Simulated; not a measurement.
# The (100) face of CsCl-type SrCd (6-atom slab): surface electronic structure, part 3 of 3

How far below the vacuum do the levels of the (100) face of CsCl-type SrCd (6-atom slab) lie, and where along the normal do they sit?

DFT, PBEsol, plane-wave PAW, default files, scalar-relativistic (the session's first sound run).

So far, work function, upper face (eV): step 2 (relaxation, PBEsol) 3.73; step 3 (bands by layer, PBEsol) 3.74; step 4 (with spin–orbit coupling, PBEsol spin-orbit) 3.75; step 5 (core levels by total-energy differences, PBEsol) 3.76.

## (6) Before relaxation

System of this step: SrCd. The cell holds 6 atoms: 3 Cd and 3 Sr. Its edges and angles: a = 4.003 Å, b = 4.003 Å, c = 23.008 Å, α = 90.0°, β = 90.0°, γ = 90.0°. It derives from SrCd. How the cell was made: stoichiometric; faces unlike. Regions: L1, 1 atom (1 Cd); L2, 1 atom (1 Sr); L3, 1 atom (1 Cd); mid, 1 atom (1 Sr); rest, 2 atoms (1 Cd and 1 Sr). Vacuum lies along c.

The unrelaxed cell shows how much of the result comes from relaxation.

Input file input.yaml:

```yaml
crystal:
  lattice:
    - [4.003, 0.0, 0.0]
    - [0.0, 4.003, 0.0]
    - [0.0, 0.0, 23.0075]
  atoms:
    - { symbol: Cd, position: [1.0, 1.0, 0.717483429] }
    - { symbol: Sr, position: [0.5, 0.5, 0.630490058] }
    - { symbol: Cd, position: [1.0, 1.0, 0.543496686] }
    - { symbol: Sr, position: [0.5, 0.5, 0.456503314] }
    - { symbol: Cd, position: [1.0, 1.0, 0.369509942] }
    - { symbol: Sr, position: [0.5, 0.5, 0.282516571] }
kpoints:
  mp_grid: { grid: [10, 10, 1] }
scf:
  occupations: { method: fermi_dirac, width: 0.05 }
  n_extra_bands: 13
hamiltonian:
  xc: pbesol
  pseudopotentials: { kind: paw }
output:
  forces: true
  write_potential: true
  volumetric_format: []
  efg: { contact_densities: true }
  dos:
    projected: true
    de: 0.05
    e_range: [-30, 12]
    method: { smearing: { sigma: 0.15, scheme: gaussian } }
  eigenstates:
    kpoints:
      - [0.5, 0.5, 0.0]
      - [0.475, 0.475, 0.0]
      - [0.45, 0.45, 0.0]
      - [0.425, 0.425, 0.0]
      - [0.4, 0.4, 0.0]
      - [0.375, 0.375, 0.0]
      # [... 40 more points ...]
      - [0.5, 0.42857143, 0.0]
      - [0.5, 0.46428571, 0.0]
    e_range: [-8.0, 4.0]
    unfold:
      supercell_matrix: [[1, 0, 0], [0, 1, 0], [0, 0, 1]]
      layers:
        axis: 3
        edges: [0.10866, 0.413007, 0.413107, 0.586893, 0.586993, 0.89134]
efield:
  axis: 3
  dipole_correction: true
```

Started as:

```bash
> dft run input.yaml --threads 4 --pin off --max-ram 8192MiB --backend cpu --events-out ev --progress --plain --runs-dir out
```

Wall time 41 s (4 threads of Arm Neoverse V2, shared host); peak memory 1.3 GiB; 2.7 min of CPU time.

This step gave:

* free energy: -35029.2821 eV
* energy at zero smearing: -35029.2627 eV
* smearing term TS: 0.03886 eV
* Fermi energy: 3.340 eV
* symmetry operations: 8
* DOS at the Fermi level: 4.533 states/eV/cell
* work function, upper face: 3.702 eV
* work function, lower face: 2.771 eV

A(k,E), total over k along the path and E. Zero: Fermi level.

Ten even steps from '_' (0.0 eV⁻¹) to '@' (7.2 eV⁻¹), each cell a mean:
```
__..--==++**++++====++======**++----::..........::--==::____
..::--==++==++****++++++**++++##%%%%**==------==++**==::::..
**++++**++****==--++**++++++++----==++******##%%##**++++++**
--==--::----::++**==----------==--------++++++----==++====--
....::--..::==--++************++==----==------====::..::....
..::--::====**%%++--::......::====--::::--==----::::::..::..
**==::--**%%++..____............::::--::::::::::::----++++**
**%%@@%%**::__..::..__________..::--::::::::::::--====++##**
==::..____..::..__....::::::::..__..==..________..::------==
::..__________..::______________......::::::::::::::..__..::
__..::____________..::......::::______........::..____::..__
::::..::..______________..______________......__..::::..::::
::::::::::::__________________________..::::::----::--::::::
____..::::::::::..______________..::::--========--::..______
________..::::....::::::::::::::....::::..__________________
____________::::::..__________..::::::______________________
______________..::..::::::::::..::..________________________
__________________..::::::::::..____________________________
____________________________________________________________
____________________________________________________________
____________________________________________________________
____________________________________________________________
```
Columns: k along the path (Å⁻¹) from 0 to 2.68; rows upwards: E (eV) from -7.7 to 3.39.

Peaks of A(k,E) at the labelled points: for each region the eleven nearest the zero at most, each over 6 % of that point's highest, and the highest may be left out; weight and spread sum the levels within three half widths or 0.3 eV, so near peaks share levels. Peaks of the spectral function, the first 40 of 125 rows:

| point | weight on | E (eV) | A (1/eV) | weight near the peak | rms spread of levels (eV) |
| --- | --- | --- | --- | --- | --- |
| M | total | -2.98 | 4.055 | 1 | 0 |
| M | total | -2.44 | 4.122 | 1 | 0 |
| M | total | -1.4 | 4.17 | 1 | 0 |
| M | total | -0.68 | 8.468 | 2 | 0 |
| M | total | -0.34 | 8.722 | 2 | 0 |
| M | total | 0.02 | 5.106 | 3 | 0.132 |
| M | total | 0.3 | 8.506 | 3 | 0.132 |
| M | total | 1.36 | 4.327 | 1 | 0 |
| M | total | 1.76 | 4.497 | 1 | 0 |
| M | total | 2.26 | 11.61 | 3 | 0.016 |
| M | top | -2.98 | 1.337 | 0.329 | 0 |
| M | top | -2.44 | 1.625 | 0.397 | 0 |
| M | top | -1.4 | 1.273 | 0.309 | 0 |
| M | top | -0.68 | 0.901 | 0.188 | 0 |
| M | top | -0.34 | 1.549 | 0.331 | 0 |
| M | top | 0.02 | 2.13 | 2.189 | 0.106 |
| M | top | 0.3 | 7.353 | 2.189 | 0.106 |
| M | top | 1.36 | 0.479 | 0.088 | 0 |
| M | top | 1.76 | 1.678 | 0.403 | 0 |
| M | top | 2.3 | 1.235 | 0.297 | 0.002 |
| M | middle | -2.98 | 2.026 | 0.509 | 0 |
| M | middle | -2.44 | 0.659 | 0.149 | 0 |
| M | middle | -1.4 | 1.437 | 0.343 | 0 |
| M | middle | -0.68 | 3.853 | 0.923 | 0 |
| M | middle | -0.34 | 3.7 | 0.862 | 0 |
| M | middle | 0.02 | 1.508 | 0.487 | 0.135 |
| M | middle | 0.3 | 0.896 | 0.487 | 0.135 |
| M | middle | 1.36 | 1.665 | 0.401 | 0 |
| M | middle | 1.76 | 1.006 | 0.225 | 0 |
| M | middle | 2.28 | 1.306 | 0.323 | 0.012 |
| M | bottom | -2.98 | 0.69 | 0.162 | 0 |
| M | bottom | -2.44 | 1.837 | 0.453 | 0 |
| M | bottom | -1.4 | 1.459 | 0.348 | 0 |
| M | bottom | -0.68 | 3.709 | 0.888 | 0 |
| M | bottom | -0.34 | 3.468 | 0.806 | 0 |
| M | bottom | 0.02 | 1.465 | 0.323 | 0.054 |
| M | bottom | 1.36 | 2.18 | 0.51 | 0 |
| M | bottom | 1.76 | 1.811 | 0.372 | 0 |
| M | bottom | 2.26 | 9.289 | 2.373 | 0.013 |
| Γ | total | -5.62 | 4.01 | 1 | 0 |

Maxima picked by a test of local sharpness, so broad peaks and shoulders can be missing; peaks within 0.45 eV of a curve's cut are left out. Valence peaks, by row:

| photon energy (eV) | binding energy (eV) | height (% of the maximum within 13 eV) | main shell | its share (%) |
| --- | --- | --- | --- | --- |
| 21.2 | 8.55 | 100 | Cd 4d | 99.89 |
| 21.2 | 0.35 | 7.999 | Sr 4d* | 90.96 |
| 150 | 17.85 | 46.55 | Sr 4p | 99.73 |
| 150 | 8.6 | 100 | Cd 4d | 99.91 |
| 900 | 17.85 | 21.08 | Sr 4p | 99.59 |
| 900 | 8.55 | 100 | Cd 4d | 99.97 |
| 1487 | 17.85 | 28.11 | Sr 4p | 99.66 |
| 1487 | 8.55 | 100 | Cd 4d | 99.96 |
| 5950 | 17.85 | 71.88 | Sr 4p | 99.7 |
| 5950 | 8.55 | 100 | Cd 4d | 99.86 |
| 5950 | 3.4 | 6.022 | Cd 5s | 92.19 |

The planar mean, electrostatic potential oscillates, so the rows of the table below give means over windows of 2.01 Å about each position, cut where the curve ends. Its maxima inside the range that stand out by 2 % of the span (Å: eV): 7.6: -1.54, 9.5: -1.40, 11.5: -1.43, 13.5: -1.45, 15.5: -1.81, 21.9: 3.70. Its minima: 6.5: -14.1, 8.5: -3.85, 10.5: -13.7, 12.5: -3.84, 14.5: -13.9, 16.4: -3.90.

From the Fermi level. Planar mean, electrostatic potential against z; means over each step:

z (Å), planar mean, electrostatic potential (eV) and a bar from the least value:
```
     1.00        2.9 ############################
     3.01        2.7 ###########################
     5.02        0.0 ####################
     7.03       -7.0 
     9.04       -3.1 ###########
    11.05       -6.7 #
    13.06       -3.2 ###########
    15.07       -7.0 
    17.08       -0.8 #################
    19.09        3.6 ##############################
    21.10        3.7 ##############################
```

Spectra as before, but with a recipe of its own (widths, and in some runs the light), which changes peak heights and what is resolved: Gaussian 0.45 eV, Lorentzian 0.2 eV plus 0 times the binding energy, unpolarised light, analyser at 54.7°, emission 0° from the normal, Fermi edge at 300 K; some photon energies differ too.

Levels are drawn here with a half width of 0.08 eV, so heights of A(k,E) don't compare between steps with other widths.

The two runs compared:

| quantity | this run | base run | difference |
| --- | --- | --- | --- |
| work function, upper face (eV) | 3.7017 | 3.7394 | -0.0377 |
| work function, lower face (eV) | 2.7708 | 2.7817 | -0.0109 |
| DOS at the Fermi level (states/eV/cell) | 4.5331 | 4.4345 | 0.0986 |

The two runs differ clearly in the work function, upper face: 3.70 eV against 3.74 eV.

## (7) Maps in the surface zone

Analysers record intensity over the zone at fixed energy, so the same weights are taken on a square grid of wave vectors.

Input file input.yaml:

```yaml
crystal:
  lattice:
    - [4.003, 0.0, 0.0]
    - [0.0, 4.003, 0.0]
    - [0.0, 0.0, 23.0075]
  atoms:
    - { symbol: Cd, position: [1.0, 1.0, 0.7125519514] }
    - { symbol: Sr, position: [0.5, 0.5, 0.6297384911] }
    - { symbol: Cd, position: [1.0, 1.0, 0.5427623392] }
    - { symbol: Sr, position: [0.5, 0.5, 0.456503314] }
    - { symbol: Cd, position: [1.0, 1.0, 0.369509942] }
    - { symbol: Sr, position: [0.5, 0.5, 0.282516571] }
kpoints:
  mp_grid: { grid: [10, 10, 1] }
scf:
  occupations: { method: fermi_dirac, width: 0.05 }
  n_extra_bands: 13
hamiltonian:
  xc: pbesol
  pseudopotentials: { kind: paw }
output:
  forces: true
  write_potential: true
  volumetric_format: []
  eigenstates:
    kpoints:
      - [0.3801044, 0.3801044, 0.0]
      - [0.4420939, 0.3801044, 0.0]
      - [-0.4959165, 0.3801044, 0.0]
      - [-0.4339269, 0.3801044, 0.0]
      - [-0.3719374, 0.3801044, 0.0]
      - [-0.3099478, 0.3801044, 0.0]
      # [... 58 more points ...]
      - [0.0, -0.0619896, 0.0]
      - [0.0, 0.0, 0.0]
    e_range: [-3.0, 1.5]
    unfold:
      supercell_matrix: [[1, 0, 0], [0, 1, 0], [0, 0, 1]]
      layers:
        axis: 3
        edges: [0.10866, 0.413007, 0.413107, 0.58615, 0.58625, 0.886408]
efield:
  axis: 3
  dipole_correction: true
```

It took 51 s on 4 threads; peak memory 1.2 GiB.

This step gave:

| Property | Result |
| --- | --- |
| free energy | -35029.2878 eV |
| energy at zero smearing | -35029.2690 eV |
| smearing term TS | 0.03756 eV |
| Fermi energy | 3.324 eV |
| work function, upper face | 3.739 eV |
| work function, lower face | 2.782 eV |

A(k, E = +0.00 eV), top over kx and ky. Zero: Fermi level; centre [0, 0, 0]; axes [1, 0, 0], [0, 1, 0].

Ten even steps from '0' (0.09 eV⁻¹) to '9' (3.39 eV⁻¹):
```
249325432111234523942
455453223111322354554
954582121000121285459
345344223212322443543
258425321111123524852
532452121000121254235
421231311121113132124
322222100000001222223
231311100000001113132
110210100000001012011
110110200000002011011
110210100000001012011
231311100000001113132
322222100000001222223
421231311121113132124
532452121000121254235
258425321111123524852
345344223212322443543
954582121000121285459
455453223111322354554
249325432111234523942
```
Columns: kx (Å⁻¹) from -0.973 to 0.973; rows upwards: ky (Å⁻¹) from -0.973 to 0.973.

A(k, E = -0.50 eV), top over kx and ky. Zero: Fermi level; centre [0, 0, 0]; axes [1, 0, 0], [0, 1, 0].

Ten even steps from '_' (0.11 eV⁻¹) to '@' (1.25 eV⁻¹):
```
**++==++++++##--**##**##**--##++++++==++**
++++++**==::::..::--==--::..::::==**++++++
==++==**----::::--==++==--::::----**==++==
++******++--....::--==--::....--++******++
++==--++++++**==%%##++##%%==**++++++--==++
++::----++==..----==##==----..==++----::++
##::::..**..____..==**==..____..**..::::##
--..::..==--__..**@@##@@**..__--==..::..--
**::--::%%--..**##::..::##**..--%%::--::**
##--==--##====@@::______::@@====##--==--##
**==++==++##**##..______..##**##++==++==**
##--==--##====@@::______::@@====##--==--##
**::--::%%--..**##::..::##**..--%%::--::**
--..::..==--__..**@@##@@**..__--==..::..--
##::::..**..____..==**==..____..**..::::##
++::----++==..----==##==----..==++----::++
++==--++++++**==%%##++##%%==**++++++--==++
++******++--....::--==--::....--++******++
==++==**----::::--==++==--::::----**==++==
++++++**==::::..::--==--::..::::==**++++++
**++==++++++##--**##**##**--##++++++==++**
```
Columns: kx (Å⁻¹) from -0.973 to 0.973; rows upwards: ky (Å⁻¹) from -0.973 to 0.973.

Levels are drawn here with a half width of 0.1 eV, so heights of A(k,E) don't compare between steps with other widths.

In the map at +0.00 eV the intensity peaks 1.25 Å⁻¹ from the map's centre (the map runs past the first zone), and 40 % of the points pass 30 % of that peak; the grid step of 0.10 Å⁻¹ is coarse against sharp contours.

## (8) Summary of results

```yaml
work_function: 3.74 eV (other face 2.78 eV)
cd_4d_centre_of_the_filled_part_above_minus_10_ev_from_the_plotted_curve_layer_1: -8.69 eV
cd_4d_centre_of_the_filled_part_above_minus_10_ev_from_the_plotted_curve_layer_3: -8.49 eV
cd_core_shifts_among_the_listed_atoms_from_the_last_listed_one: +0.00 to +0.37 eV
sr_core_shifts_among_the_listed_atoms_from_the_last_listed_one: -0.73 to +0.00 eV
```

In words: The Fermi level of the (100) face of CsCl-type SrCd (6-atom slab) lies 3.74 eV (other face 2.78 eV) below the vacuum. No level with weight over 0.3 between −3.0 and 3.0 eV at the labelled points has over 60 % of its weight in the top region and under 6 % in the middle, the test used here for a surface state; levels near these limits can still be surface states of a thicker slab. Core shifts: Cd +0.00 to +0.37 eV; Sr -0.73 to +0.00 eV. Among the sites run, the most bound Cd 3d level is that of Cd1 (layer 1), bonded to 4 Sr; the least bound, 0.37 eV shallower, that of Cd17 (other layers), bonded to 8 Sr. Among the sites run, the most bound Sr 3d level is that of Sr21 (other layers), bonded to 5 Sr and 4 Cd; the least bound, 0.73 eV shallower, that of Sr13 (middle), bonded to 8 Cd and 6 Sr. At 21.2 eV the valence spectrum has its highest listed peak within 10.8 eV at 8.6 eV (Cd 4d). At 1486.7 eV the valence spectrum has its highest listed peak within 13 eV at 8.6 eV (Cd 4d). The shell named is the one with most of the intensity, cross sections included, not always the one with most states there. The Cd 4d share drops to 27 % at 150 eV: its radial node makes the dipole matrix element pass through a Cooper minimum near there. In the main run, from 1486.7 eV towards hard X-rays the Cd 5s share grows by 10 points, as its cross section falls more slowly with photon energy than those of the shells it gains on. With spin-orbit coupling on, the work function stays within 0.02 eV. With the starting positions, the work function moves from 3.74 to 3.70 eV. Semilocal functionals put filled localised shells such as Cd 4d too near the top of the filled states. Small or evenly spaced maxima in the DOS and spectra can be ripples of the k-mesh or the slab's few quantum-well levels. The slab's own atoms span 9.9 Å, so bulk bands appear as a few quantum-well levels, and states of the two faces can mix. The program warns of density or levels in the vacuum in some of these runs, so vacuum levels and energy differences can be a little off.

[Logs are printed without paths, hosts, clocks, repeated set-up lines and the standing remarks that a program may print on its own settings, such as how far it seeks lower states.]

[Hosts, paths, dates, database ids (printed as entryN), source tags and the programs' standing remarks are cut or masked in the printed files.]

[Maps of the electrostatic potential energy from the program leave out the sawtooth potential of an applied field or a dipole correction, so their vacuum need not be flat; work functions include it.]
